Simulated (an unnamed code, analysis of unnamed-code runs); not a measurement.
# Migration in AlGaN2 (P3m1): V_Ga hop (3.1 Å), charge −3, part 2 of 5

Wanted: path and barrier of a jump of Ga in AlGaN2 (P3m1) at charge −3. The case: V_Ga hop (3.1 Å), in a cell of 72 host atoms with 1 Ga taken out.

unnamed code; plane-wave PAW DFT, PBEsol; nudged elastic band between two relaxed defect structures at fixed charge in a uniform background.

So far: Set-up; Relaxation of the start point, charge −3.

## (3) Relaxation of the end point, charge −3

Level of this step: plane-wave PAW DFT, PBEsol; relaxation of all atoms of a defect supercell at fixed charge in a uniform background (unnamed code).

The end point is relaxed in the same cell and settings, so that the two energies compare. Atoms more than 3.2 Å from the middle of the hop start where the first relaxation left them, the nearer ones on or close to their ideal places, with small random displacements.

Input file qm3.end/input.yaml:

```yaml
crystal:
  lattice:
    - [9.44005648, 0.0, 0.0]
    - [-4.72002824, 8.17532872, 0.0]
    - [0.0, 0.0, 10.19263602]
  atoms:
    - { symbol: Al, position: [0.00037323, -0.00036798, 0.5014778] }
    - { symbol: Ga, position: [0.22180824, 0.11153544, 0.24807801] }
    - { symbol: "N", position: [0.22217533, 0.10933445, 0.05740584] }
    - { symbol: "N", position: [-0.0003591, 0.0002578, 0.31420913] }
    - { symbol: Al, position: [0.00066827, -0.00072048, 0.99540747] }
    - { symbol: Ga, position: [0.22785163, 0.11909681, 0.74995381] }
    - { symbol: "N", position: [0.22222372, 0.11051983, 0.55544701] }
    - { symbol: "N", position: [0.0011653, -0.001325, 0.8105583] }
    - { symbol: Al, position: [0.00036575, 0.33382713, 0.50148785] }
    - { symbol: Ga, position: [0.22171323, 0.4441359, 0.24809026] }
    - { symbol: "N", position: [0.22217983, 0.44539532, 0.0574556] }
    - { symbol: "N", position: [-0.00041687, 0.33294928, 0.31421605] }
    - { symbol: Al, position: [0.00078595, 0.33423935, 0.99549804] }
    - { symbol: Ga, position: [0.2276352, 0.44246612, 0.74997229] }
    - { symbol: "N", position: [0.22216099, 0.44457354, 0.55556079] }
    - { symbol: "N", position: [0.00120801, 0.33580732, 0.8105516] }
    - { symbol: Al, position: [-0.00136547, 0.66590304, 0.5008941] }
    - { symbol: Ga, position: [0.22196443, 0.77795675, 0.24834934] }
    - { symbol: "N", position: [0.22245289, 0.77751321, 0.05627845] }
    - { symbol: "N", position: [7.773e-05, 0.66688381, 0.31405712] }
    - { symbol: Al, position: [-0.00066416, 0.66608001, 0.99837859] }
    - { symbol: Ga, position: [0.2218851, 0.77798109, 0.7488662] }
    - { symbol: "N", position: [0.22232839, 0.77767764, 0.55572437] }
    - { symbol: "N", position: [0.0, 0.66666667, 0.81355382] }
    - { symbol: Al, position: [0.33407723, 0.00134307, 0.50092493] }
    - { symbol: Ga, position: [0.55598637, 0.11150676, 0.24810867] }
    - { symbol: "N", position: [0.55480048, 0.10920323, 0.05745924] }
    - { symbol: "N", position: [0.33305534, -0.0001728, 0.31410327] }
    - { symbol: Al, position: [0.33386079, 0.00062047, 0.99837323] }
    - { symbol: Ga, position: [0.55555556, 0.11111111, 0.74860215] }
    - { symbol: "N", position: [0.55557829, 0.11033265, 0.55560515] }
    - { symbol: "N", position: [0.3328821, -0.0008205, 0.81306401] }
    - { symbol: Al, position: [0.33887257, 0.33615877, 0.50279485] }
    - { symbol: Ga, position: [0.55538503, 0.44456111, 0.25528242] }
    - { symbol: "N", position: [0.55593501, 0.44399691, 0.0623622] }
    - { symbol: "N", position: [0.32888708, 0.33145617, 0.31300245] }
    - { symbol: Al, position: [0.33651535, 0.33490948, 0.99536523] }
    - { symbol: "N", position: [0.55555556, 0.44444444, 0.55627952] }
    - { symbol: "N", position: [0.32030016, 0.32717641, 0.81898076] }
    - { symbol: Al, position: [0.33390758, 0.66610411, 0.50098049] }
    - { symbol: Ga, position: [0.5557693, 0.77825642, 0.24807808] }
    - { symbol: "N", position: [0.55454253, 0.77776197, 0.05743209] }
    - { symbol: "N", position: [0.33284966, 0.66705906, 0.31417669] }
    - { symbol: Al, position: [0.33368377, 0.66624829, 0.99829636] }
    - { symbol: Ga, position: [0.55740424, 0.77226439, 0.74997828] }
    - { symbol: "N", position: [0.55547887, 0.77787343, 0.55555332] }
    - { symbol: "N", position: [0.33246331, 0.66740542, 0.81295404] }
    - { symbol: Al, position: [0.66617593, -0.0003468, 0.50148027] }
    - { symbol: Ga, position: [0.88876736, 0.11117261, 0.24773862] }
    - { symbol: "N", position: [0.88919491, 0.11073747, 0.05508609] }
    - { symbol: "N", position: [0.6670043, 0.00039693, 0.31420348] }
    - { symbol: Al, position: [0.66568237, -0.00081908, 0.9955108] }
    - { symbol: Ga, position: [0.88887765, 0.11097743, 0.75086245] }
    - { symbol: "N", position: [0.88914306, 0.11087489, 0.55635528] }
    - { symbol: "N", position: [0.66400214, -0.00129439, 0.81056132] }
    - { symbol: Al, position: [0.66666667, 0.33333333, 0.49976451] }
    - { symbol: Ga, position: [0.88846242, 0.4439233, 0.24807038] }
    - { symbol: "N", position: [0.89076878, 0.44514442, 0.05742605] }
    - { symbol: "N", position: [0.668595, 0.33140402, 0.31312452] }
    - { symbol: Al, position: [0.66666667, 0.33333333, 0.99976451] }
    - { symbol: Ga, position: [0.555556, 0.444444, 0.748587] }
    - { symbol: "N", position: [0.88888889, 0.44444444, 0.55627952] }
    - { symbol: "N", position: [0.66666667, 0.33333333, 0.81355382] }
    - { symbol: Al, position: [0.66388122, 0.66117724, 0.50277032] }
    - { symbol: Ga, position: [0.88834208, 0.77809345, 0.24804256] }
    - { symbol: "N", position: [0.89062067, 0.77778892, 0.05736614] }
    - { symbol: "N", position: [0.66843335, 0.67105236, 0.31295475] }
    - { symbol: Al, position: [0.66501515, 0.66341094, 0.99533063] }
    - { symbol: Ga, position: [0.88888889, 0.77777778, 0.74860215] }
    - { symbol: "N", position: [0.88952975, 0.77780948, 0.55541434] }
    - { symbol: "N", position: [0.66666667, 0.66666667, 0.81355382] }
total_charge: -3
basis:
  ecutwfc: 420
  xc_grid: 2
hamiltonian:
  xc: pbesol
kpoints:
  mp_grid: { grid: [1, 1, 1], shift: [0.25, 0.25, 0.25] }
scf:
  occupations: { method: fixed }
  max_iter: 150
output:
  forces: true
relax:
  f_tol: 0.02
  max_steps: 70
  random_displacement: { amplitude: 0.01, seed: 5821 }
```

Launch:

```
> dft run input.yaml --threads 4 --pin off --max-ram 14131MiB --backend cpu --events-out ev --progress --plain --runs-dir out
```

Numbers of over 12 decimals in the logs are rounded to 6 here.

What it wrote:

```text
[...]
Crystal: 71 atoms, lattice volume = 786.622 Å³
Basis set: ecut = 420 eV, 15335 PW (Γ), exchange–correlation on 128×128×144 points (8 copies of the dense FFT grid, shifted against one another)
Bands: 300, of which v1, the nominal top of the filled ones, is band 229 counted from 1 (228 counted from 0)
Symmetry: 1 space group operations
k-points: 1
[...]
SCF iter   1: F=—  HF=-86742.816455 eV  |F-HF|=—  |Δ(HF+E_count)|=         —  Δρ=3.28e-2  dr2=8.89e0  ethr=1.77e-3  ⟨swp⟩=5.0  Hψ=989  notcnv=0  defer=69
[...]
SCF iter   9: F=-86739.914528 eV  HF=-86739.914531 eV  |F-HF|=3.33e-6  |Δ(HF+E_count)|=   4.40e-6  Δρ=2.18e-5  dr2=4.22e-6  ethr=2.18e-9  ⟨swp⟩=4.0  Hψ=871  notcnv=0
SCF 1 converged in 9 iterations: F = -86739.914528 eV  dr2 = 4.22e-6
[...]
max |Σ_I F_I| component: 4.26e-5 eV/Å
--- Relaxed structure (6 steps of the walk, 5 accepted, 0 SCFs on fresh bases) ---
  F+E_penalty+E_count = -86741.90018806 eV   max|allowed force component| = 8.866e-3 eV/Å
  atoms:
    - { symbol: Al, position: [-0.000411, -0.000575, 0.501693] }
    - { symbol: Ga, position: [0.222147, 0.111001, 0.247917] }
    [... 21 atoms left out ...]
    - { symbol: N, position: [0.006023, 0.679461, 0.819092] }
    [... 5 atoms left out ...]
    - { symbol: Ga, position: [0.561170, 0.118951, 0.750124] }
    [... 7 atoms left out ...]
    - { symbol: N, position: [0.555597, 0.444350, 0.555717] }
    [... 17 atoms left out ...]
    - { symbol: Al, position: [0.672299, 0.335932, 0.503014] }
    [... 3 atoms left out ...]
    - { symbol: Al, position: [0.669803, 0.334790, 0.995515] }
    - { symbol: Ga, position: [0.561011, 0.442422, 0.750135] }
    - { symbol: N, position: [0.889254, 0.443966, 0.537459] }
    - { symbol: N, position: [0.653521, 0.327028, 0.819118] }
    [... 5 atoms left out ...]
    - { symbol: Ga, position: [0.890785, 0.772191, 0.750131] }
    [... 1 atom left out ...]
    - { symbol: N, position: [0.665825, 0.667373, 0.813121] }
[key lines of the parts left out:]
SCF converged after 6 iterations
Free energy (F): -86741.900188 eV
Fermi energy:    9.271310 eV
```

Elapsed: 63 s, on 4 threads of Arm Neoverse V2, shared host; peak memory 1.4 GiB; 4 min of CPU time.

The steps of the relaxation:

```csv
step,energy less that of the first step (eV),largest force component (eV/Å)
1,0.0000,3.5794
2,-1.5459,1.4118
3,-1.9656,0.2015
4,-1.9610,0.2529
5,-1.9847,0.0446
6,-1.9857,0.0089
```

Relaxation step 4 was tried and not accepted.

The atoms that moved most (Å, from the sites as typed, ahead of the random displacement):

```csv
atom,dx,dy,dz,length
N62,0.006,-0.004,-0.193,0.193
N39,0.094,0.070,-0.085,0.145
N16,0.084,-0.069,0.084,0.138
Ga14,-0.124,-0.004,0.001,0.124
N63,-0.094,-0.052,0.056,0.121
N24,-0.003,0.105,0.056,0.119
Ga57,0.000,0.004,0.074,0.074
Ga34,0.000,-0.005,-0.072,0.072
```

Neighbours of Ga61 at the end:

```csv
atom,distance (Å)
N63,1.843
N71,1.949
N39,1.952
N38,1.983
Ga30,3.054
Al60,3.064
Al56,3.085
Ga69,3.113
Al37,3.115
Al68,3.123
Al64,3.128
N35,3.135
Al33,3.141
Ga6,3.164
```

This step gave:

| Property | Result |
| --- | --- |
| free energy | -86741.9002 eV |
| r.m.s. move of the farther half of the atoms | 0.02379 Å |
| largest move from the ideal geometry of this structure, a common shift of the far atoms taken out | 0.1936 Å |

The relaxation gained 1.986 eV and ended with a largest force component of 0.0089 eV/Å. The end lies within 1 meV of the start.

(Part 2 of 5 ends here.)

[Logs are printed without paths, hosts, clocks, repeated set-up lines and the standing remarks that a program may print on its own settings, such as how far it seeks lower states.]

[Hosts, paths, dates, database ids (printed as entryN), source tags and the programs' standing remarks are cut or masked in the printed files.]
